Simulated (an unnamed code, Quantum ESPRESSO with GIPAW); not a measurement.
## Solid-state NMR of LaN by GIPAW

The task is to compute the NMR parameters of LaN site by site.

Calculated with Quantum ESPRESSO with GIPAW 8.0dev (patched build); DFT, PBE, plane-wave PAW (pslibrary 1.0.0 recipes), scalar-relativistic, GIPAW; a patched development version of the program.

## (1) Starting point

The structure is tetragonal, space group P4/nmm (No. 129). The conventional cell has a = 4.458 Å, b = 4.458 Å, c = 3.756 Å, α = 90.00°, β = 90.00°, γ = 90.00°. Nearest to La lie 4 N at 2.44 Å. N has 4 La at 2.44 Å nearest. Farther neighbours and most contacts between anions are not listed.

The cell is a computed entry of the Materials Project; it need not be the form that is stable at ambient conditions.

A relaxation of the atoms beforehand (unnamed code) moved none by more than 0.003 Å.

## (2) The SCF step

GIPAW is a response on top of the ground state, so the wavefunctions come first. Their errors pass straight into the induced current, hence the tight threshold. No empty states are asked for: the response is solved without them. The mesh has a spacing of 0.29 Å⁻¹ at most. The PAW files were made with ld1.x from the pslibrary 1.0.0 recipes, with GIPAW reconstruction switched on.

File scf.in:

```
&control
  calculation = 'scf'
  prefix = 'x'
  outdir = './tmp/'
  pseudo_dir = './'
/
&system
  ibrav = 0
  nat = 4
  ntyp = 2
  ecutwfc = 85
  ecutrho = 540
  nbnd = 16
/
&electrons
  conv_thr = 1.0d-10
  mixing_beta = 0.7
  electron_maxstep = 100
/
ATOMIC_SPECIES
  La 138.905 La.pbe-spfn-kjpaw_psl.1.0.0-gipaw.UPF
  N 14.007 N.pbe-n-kjpaw_psl.1.0.0-gipaw.UPF
CELL_PARAMETERS angstrom
  4.45848500 0.00000000 0.00000000
  0.00000000 4.45848500 0.00000000
  0.00000000 0.00000000 3.75610900
ATOMIC_POSITIONS crystal
  La 0.00000000 0.50000000 0.73910576
  La 0.50000000 -0.00000000 0.26089424
  N -0.00000000 0.00000000 0.00000000
  N 0.50000000 0.50000000 -0.00000000
K_POINTS automatic
  5 5 6 0 0 0
```

On the command line:

```
> mpirun -np 2 pw.x -nk 2 -in scf.in > scf.out
```

Log:

```text
using ibrav=0 with symmetry is DISCOURAGED, use correct ibrav instead

     bravais-lattice index     =            0
     lattice parameter (alat)  =       8.4253  a.u.
     unit-cell volume          =     503.8594 (a.u.)^3
     number of atoms/cell      =            4
     number of atomic types    =            2
     number of electrons       =        32.00
     number of Kohn-Sham states=           16
     kinetic-energy cutoff     =      85.0000  Ry
     charge density cutoff     =     540.0000  Ry
     scf convergence threshold =      1.0E-10
     mixing beta               =       0.7000
     number of iterations used =            8  plain     mixing
     Exchange-correlation= SLA-PW-PBX-PBC
                           (   1   4   3   4   0   0   0)
[...]
La               11.00   138.90500     La( 1.00)
     N                 5.00    14.00700     N ( 1.00)

     16 Sym. Ops., with inversion, found ( 8 have fractional translation)
[...]
number of k points=    24
[...]
Dense  grid:   106761 G-vectors     FFT dimensions: (  64,  64,  54)

     Smooth grid:    53309 G-vectors     FFT dimensions: (  50,  50,  45)

     Check: negative core charge=   -0.000002

     Initial potential from superposition of free atoms

     starting charge      31.9405, renormalised to      32.0000
     Starting wfcs are   48 randomized atomic wfcs

     Self-consistent Calculation

     iteration #  1     ecut=    85.00 Ry     beta= 0.70
     Davidson diagonalization with overlap
     ethr =  1.00E-02,  avg # of iterations =  1.0

     total energy              =    -972.13607406 Ry
     estimated scf accuracy    <       1.95639906 Ry

     iteration #  2     ecut=    85.00 Ry     beta= 0.70
     Davidson diagonalization with overlap
     ethr =  6.11E-03,  avg # of iterations =  8.0

     total energy              =    -971.92226819 Ry
     estimated scf accuracy    <       8.26834933 Ry

     iteration #  3     ecut=    85.00 Ry     beta= 0.70
     Davidson diagonalization with overlap
     ethr =  6.11E-03,  avg # of iterations =  6.0

     total energy              =    -973.20997567 Ry
     estimated scf accuracy    <       0.04684575 Ry

[...]
total energy              =    -973.23547721 Ry
[...]
iteration # 20     ecut=    85.00 Ry     beta= 0.70
     Davidson diagonalization with overlap
     ethr =  7.13E-13,  avg # of iterations =  5.0

     total energy              =    -973.23547721 Ry
     estimated scf accuracy    <          1.9E-10 Ry

     iteration # 21     ecut=    85.00 Ry     beta= 0.70
     Davidson diagonalization with overlap
     ethr =  6.07E-13,  avg # of iterations =  2.0

     End of self-consistent calculation
     [one-electron energies left out]

!    total energy              =    -973.23547721 Ry
     total all-electron energy =    -34193.238808 Ry
     estimated scf accuracy    <          4.8E-11 Ry

     The total energy is the sum of the following terms:
     one-electron contribution =       1.33007753 Ry
     hartree contribution      =      21.18934658 Ry
     xc contribution           =    -157.61680503 Ry
     ewald contribution        =    -154.89469308 Ry
     one-center paw contrib.   =    -683.24340321 Ry

     convergence has been achieved in  21 iterations
[...]
JOB DONE.
```

It converged in 21 cycles to an estimated accuracy of 5e-11 Ry, on 24 irreducible k-points.

## (3) GIPAW: job nmr

A uniform field breaks periodicity, so gipaw.x applies it as a wave of small q and takes the limit. It solves for the first-order states, builds the induced current and gets the field at each nucleus by Biot–Savart; the PAW spheres add what the smooth waves miss near the nuclei. pawproj makes the reconstruction use the PAW data sets' own projectors.

File nmr.in:

```
&inputgipaw
  job = 'nmr'
  prefix = 'x'
  tmp_dir = './tmp/'
  restart_mode = 'from_scratch'
  verbosity = 'low'
  q_gipaw = 0.01
  spline_ps = .true.
  conv_threshold = 1.0d-14
  use_nmr_macroscopic_shape = .true.
  pawproj(1) = .true.
  pawproj(2) = .true.
/
```

On the command line:

```
> mpirun -np 2 gipaw.x -nk 2 -in nmr.in > nmr.out
```

Log:

```text
[banner, memory and clock lines left out]
[a note of our patched build left out]

     Parallelizing q-star over 1 images

     IMPORTANT: XC functional enforced from input :
     Exchange-correlation= PBE
                           (   1   4   3   4   0   0   0)
     Any further DFT definition will be discarded
     Please, verify this is what you really want

     Check: negative core charge=   -0.000002
[...]
projs nearly linearly dependent: l=0  n1,n2= 1, 2  s=  0.99388550
[...]
alpha_pv=     62.7054 eV

     spline_ps is .false., expect some extrapolation errors

     q-space interpolation up to   102.00 Rydberg

     GIPAW job: nmr
     NMR macroscopic correction: yes
             0.6667          0.0000          0.0000
             0.0000          0.6667          0.0000
             0.0000          0.0000          0.6667
[...]
Computing the magnetic susceptibility     isolve=0    ethr=  0.1000E-13
     Starting from scratch
     k-point #    1 of    12      pool #  1
[...]
End of magnetic susceptibility calculation

     f-sum rule (1st term):
           -36.2857          0.0000          0.0000
             0.0000        -36.2857          0.0000
             0.0000          0.0000        -36.3254

     f-sum rule (2nd term):
            -0.1085          0.0000          0.0000
             0.0000         -0.1085          0.0000
             0.0000          0.0000         -0.0779

     f-sum rule (should be   -36.4049):
           -36.3942          0.0000          0.0000
             0.0000        -36.3942          0.0000
             0.0000          0.0000        -36.4033

[... susceptibilities left out ...]
     Contributions to the NMR chemical shifts: -------------------------------

     Macroscopic shape contribution in ppm:                    0.97
            -0.3745         -0.0000         -0.0000
            -0.0000         -0.3745         -0.0000
            -0.0000         -0.0000          3.6476

     Core contribution in ppm:

     Atom  1  La  pos: (  0.000000  0.500000  0.622669)  core sigma:        6275.62
     Atom  2  La  pos: (  0.500000  0.000000  0.219794)  core sigma:        6275.62
     Atom  3  N   pos: (  0.000000  0.000000  0.000000)  core sigma:         235.78
     Atom  4  N   pos: (  0.500000  0.500000  0.000000)  core sigma:         235.78

     Bare contribution in ppm:

     Atom  1  La  pos: (  0.000000  0.500000  0.622669)  bare sigma:         -48.97
[...]
Atom  2  La  pos: (  0.500000  0.000000  0.219794)  bare sigma:         -48.97
[...]
Atom  3  N   pos: (  0.000000  0.000000  0.000000)  bare sigma:        -267.07
[...]
Atom  4  N   pos: (  0.500000  0.500000  0.000000)  bare sigma:        -267.07
[...]
Diamagnetic contribution in ppm:

     Atom  1  La  pos: (  0.000000  0.500000  0.622669)  dia sigma:         -30.72
[...]
Atom  2  La  pos: (  0.500000  0.000000  0.219794)  dia sigma:         -30.72
[...]
Atom  3  N   pos: (  0.000000  0.000000  0.000000)  dia sigma:           5.53
[...]
Atom  4  N   pos: (  0.500000  0.500000  0.000000)  dia sigma:           5.53
[...]
Paramagnetic contribution in ppm:

     Atom  1  La  pos: (  0.000000  0.500000  0.622669)  para sigma:       -5174.36
[...]
Atom  2  La  pos: (  0.500000  0.000000  0.219794)  para sigma:       -5174.36
[...]
Atom  3  N   pos: (  0.000000  0.000000  0.000000)  para sigma:        -461.98
[...]
Atom  4  N   pos: (  0.500000  0.500000  0.000000)  para sigma:        -461.98
[...]
Paramagnetic US occ-occ contribution in ppm:

     Atom  1  La  pos: (  0.000000  0.500000  0.622669)  para_oo sigma:         -13.23
[...]
Atom  2  La  pos: (  0.500000  0.000000  0.219794)  para_oo sigma:         -13.23
[...]
Atom  3  N   pos: (  0.000000  0.000000  0.000000)  para_oo sigma:          -0.52
[...]
Atom  4  N   pos: (  0.500000  0.500000  0.000000)  para_oo sigma:          -0.52
[...]
Paramagnetic US L_R Q_R contribution in ppm:

     Atom  1  La  pos: (  0.000000  0.500000  0.622669)  para_lq sigma:        2425.33
[...]
Atom  2  La  pos: (  0.500000  0.000000  0.219794)  para_lq sigma:        2425.33
[...]
Atom  3  N   pos: (  0.000000  0.000000  0.000000)  para_lq sigma:         -72.05
[...]
Atom  4  N   pos: (  0.500000  0.500000  0.000000)  para_lq sigma:         -72.05
[...]
Total NMR chemical shifts in ppm: ---------------------------------------
     (adopting the Simpson convention for anisotropy and asymmetry)-----------

     Atom  1  La  pos: (  0.000000  0.500000  0.622669)  Total sigma:        3434.65
          3397.1542          0.0000          0.0000
             0.0000       3397.1542          0.0000
            -0.0000         -0.0000       3509.6271

     La      1    anisotropy:    112.47    eta:    0.0000
[...]
Atom  2  La  pos: (  0.500000  0.000000  0.219794)  Total sigma:        3434.65
[... its tensor is left out ...]
     Atom  3  N   pos: (  0.000000  0.000000  0.000000)  Total sigma:        -559.35
          -510.9680          0.0000         -0.0000
            -0.0000       -510.9680         -0.0000
            -0.0000          0.0000       -656.1007

     N       3    anisotropy:   -145.13    eta:    0.0000
[...]
Atom  4  N   pos: (  0.500000  0.500000  0.000000)  Total sigma:        -559.35
[... its tensor is left out ...]
```

The f-sum rule is met to 0.011 of 36.4 (0.03 %). Converged shieldings require that this miss be small, but a small miss does not prove them.

From the symmetric part of each tensor, with principal values σ11 ≤ σ22 ≤ σ33: σ_iso is their mean, the span is σ33 − σ11 and the skew 3(σ_iso − σ22)/span. (gipaw.x prints an anisotropy in another convention.)

| site | atom no. | atoms in cell | σ_iso (ppm) | span (ppm) | skew |
| --- | --- | --- | --- | --- | --- |
| La | 1 | 2 | 3434 | 108 | 1.00 |
| N | 3 | 2 | -560.3 | 149.2 | -1.00 |

The printed totals hold a macroscopic shape term of 1.0 ppm, which is taken off the shieldings here and below (some reference lines add a sphere's term back, as they say). Differences within the crystal don't depend on it, but shieldings of different compounds can't be compared to better than a few ppm without it.

An axis of order three or more runs through La and N, so two principal values coincide and the skew is ±1. In this run the largest span is that of N (site symmetry -4m2), with principal values -659.7, -510.6 and -510.6 ppm.

How the isotropic values are made up (ppm). The core part is that of the free atom's core; bare is the current of the smooth valence states; the last two are what the PAW spheres add to the diamagnetic and the paramagnetic current:

| site | core | bare | reconstruction, dia | reconstruction, para |
| --- | --- | --- | --- | --- |
| La | 6275.6 | -49.0 | -30.7 | -2762.3 |
| N | 235.8 | -267.1 | 5.5 | -534.6 |

## (4) Electric field gradients

14N and 139La have a quadrupole moment, which couples to the field gradient and broadens the lines. The gradient is a property of the ground-state density and needs no response; it is taken from a second code that counts the whole PAW charge. C_Q = eQV_zz/h, with Q = 0.02044 barn for 14N, 0.206 barn for 139La.

This step: DFT, PBE, plane-wave PAW, default files (PAW set soft_2), scalar-relativistic, field gradients (unnamed code), on the same atoms.

File input.yaml:

```yaml
crystal:
  lattice:
    - [4.458485, 0.0, 0.0]
    - [0.0, 4.458485, 0.0]
    - [0.0, 0.0, 3.756109]
  atoms:
    - { symbol: La, position: [0.0, 0.5, 0.739105757] }
    - { symbol: La, position: [0.5, 0.0, 0.260894243] }
    - { symbol: "N", position: [0.0, 0.0, 0.0] }
    - { symbol: "N", position: [0.5, 0.5, 0.0] }
kpoints:
  mp_grid: { grid: [5, 5, 6] }
scf:
  occupations: { method: fixed }
hamiltonian:
  xc: pbe
output:
  forces: false
  stress: false
  efg: { quadrupole_moments_barn: { La: 0.206, "N": 0.02044 } }
```

On the command line:

```
> dft run input.yaml --threads 2 --pin off --max-ram 4096MiB --backend cpu --events-out ev --progress --plain --runs-dir out
```

Log:

```text
[... set-up, SCF cycles and energies left out ...]
--- PAW observables at the nuclei: V_zz in 10²¹ V/m², potentials from the cell's mean, atoms counted from 1 ---
  atom   1  La V_zz =   +17.821598   η = 0.0000   by run symmetry: allowed   C_q = +88.7704 MHz
  atom   2  La V_zz =   +17.821598   η = 0.0000   by run symmetry: allowed   C_q = +88.7704 MHz
  atom   3  N  V_zz =    +1.807083   η = 0.0000   by run symmetry: allowed   C_q = +0.8931 MHz
  atom   4  N  V_zz =    +1.807083   η = 0.0000   by run symmetry: allowed   C_q = +0.8931 MHz
[the lines on potentials at the nuclei are left out]
```

Wall time 1.9 s (2 threads); peak memory 0.4 GiB.

gipaw.x (job efg) gives them too; on PAW files it lacks the augmentation charge of neighbouring atoms. V_zz in 10²¹ V/m²:

| site | unnamed code | gipaw.x | η_Q, first | η_Q, second |
| --- | --- | --- | --- | --- |
| La | 17.822 | 17.203 | 0.00 | 0.00 |
| N | 1.807 | 2.178 | 0.00 | 0.00 |

Among gradients over 0.05 the ratio is farthest from one on N, by 21 %; the first column is used below.

Among nuclei of half-integer spin the second-order effect is largest for 139La on La (spin 7/2, C_Q 88.77 MHz): at 9.4 T it moves the centre of gravity of the MAS line by -6193 ppm from δ_iso, and by a quarter of that at twice the field, by δ_Q = −(3/40)(C_Q/ν0)²(1 + η²/3)[I(I+1) − 3/4]/[I²(2I−1)²] × 10⁶ ppm with ν0 = 57.0 MHz. A line so broad is out of reach of MAS and is recorded static.

## (5) From shieldings to shifts

Covalently bonded atoms count as neighbours within 1.18 times the sum of their radii. Otherwise a cation's neighbours lie within 1.2 times its shortest bond (1.3 for large cations, each anion's radius taken off where they differ), and an anion's are the cations that count it.

| site | atom no. | atoms in cell | surroundings | bonds (Å) | σ_iso (ppm) | C_Q (MHz) | η_Q |
| --- | --- | --- | --- | --- | --- | --- | --- |
| La | 1 | 2 | LaN4 | 2.435 | 3434 | 88.8 | 0.00 |
| N | 3 | 2 | bound to La4 | 2.435 | -560.3 | 0.89 | 0.00 |

Simulated spectrum: 15N MAS at 12.5 kHz, 20 T (86.3 MHz), lines broadened by 1 ppm; the axis counts ppm from the isotropic position of N, as −Δσ; rigid lattice, with dipolar and J couplings left out. Its lines over 1.5 % of the strongest:

| offset (ppm) | area |
| --- | --- |
| 144.8 | 0.03 |
| 0.0 | 1.00 |
| -144.8 | 0.04 |

Spinning sidebands lie 144.8 ppm apart.

Simulated spectrum: 139La static powder, 16.4 T (99.4 MHz), central transition to second order, lines broadened by 213 ppm; the axis counts ppm from the isotropic position of La, as −Δσ; rigid lattice, with dipolar and J couplings and satellite transitions left out.

offset (ppm), intensity and a bar:
```
     5130       0.00 
     4720       0.00 
     4310       0.01 
     3900       0.42 #############
     3773       0.71 #####################
     3521       0.41 ############
     3111       0.27 ########
     2701       0.22 #######
     2323       0.19 ######
     1913       0.17 #####
     1503       0.16 #####
     1124       0.15 #####
      714       0.14 ####
      304       0.14 ####
     -106       0.16 #####
     -484       0.18 #####
     -894       0.18 #####
    -1304       0.18 #####
    -1682       0.18 #####
    -2092       0.18 #####
    -2502       0.19 ######
    -2881       0.19 ######
    -3291       0.20 ######
    -3701       0.21 ######
    -4111       0.22 ######
    -4489       0.23 #######
    -4899       0.25 #######
    -5309       0.28 ########
    -5688       0.32 #########
    -6098       0.39 ############
    -6508       0.61 ##################
    -6728       1.00 ##############################
    -6886       0.43 #############
    -7296       0.01 
    -7706       0.00 
    -8085       0.00
```

Most prominent maxima (ppm: height): 3773: 0.71, -6728: 1.00.

## (6) Result

Each row names what was changed: the structure as given shows what the relaxation did.

Changes of σ_iso (ppm) against the run above (PBE, cutoffs 85 and 540 Ry, mesh 5×5×6).

| run | f-sum miss | La | N |
| --- | --- | --- | --- |
| structure as given | 0.0097 | -0.4 | +0.1 |

## (7) What came out

| Quantity | Value |
| --- | --- |
| 15N shielding without shape term | -560.3 ppm |
| 14N size of C_Q | 0.89 MHz |
| 139La shielding without shape term | 3434 ppm |
| 139La size of C_Q | 88.77 MHz |

In words: 15N has one site (bound to La4), with isotropic shielding -560.3 ppm (shape term left out). A shift needs a reference, δ = σ_ref − σ, fixed on measured compounds; for 15N of this kind at this level too few were at hand, or they scattered too widely about a line, so none is given. A finer mesh and a higher cutoff were not carried through on these files. Spin-orbit coupling is missing, which matters for La; it can also move field gradients at such atoms, by some per cent and up to a factor of two. The scalar-relativistic files are used with non-relativistic response operators, which weighs most on the heavy atoms' own shieldings. This build of gipaw.x prints that it is not audited and that its numbers are no references by themselves. It also reports spline_ps as false although the input sets it; why was not traced. Without spin-orbit coupling, gradients at and beside the heavy atoms are unsure.

[Banner, clock, file and message-heading lines were taken out of the pw.x and gipaw.x logs.]

[Logs are printed without paths, hosts, clocks, repeated set-up lines and the standing remarks that a program may print on its own settings, such as how far it seeks lower states.]

[Hosts, paths, dates, database ids (printed as entryN), source tags and the programs' standing remarks are cut or masked in the printed files.]

[Where no reference line passes its bar on scatter, no shift is given, so a measured shift of this compound may stand uncompared.]
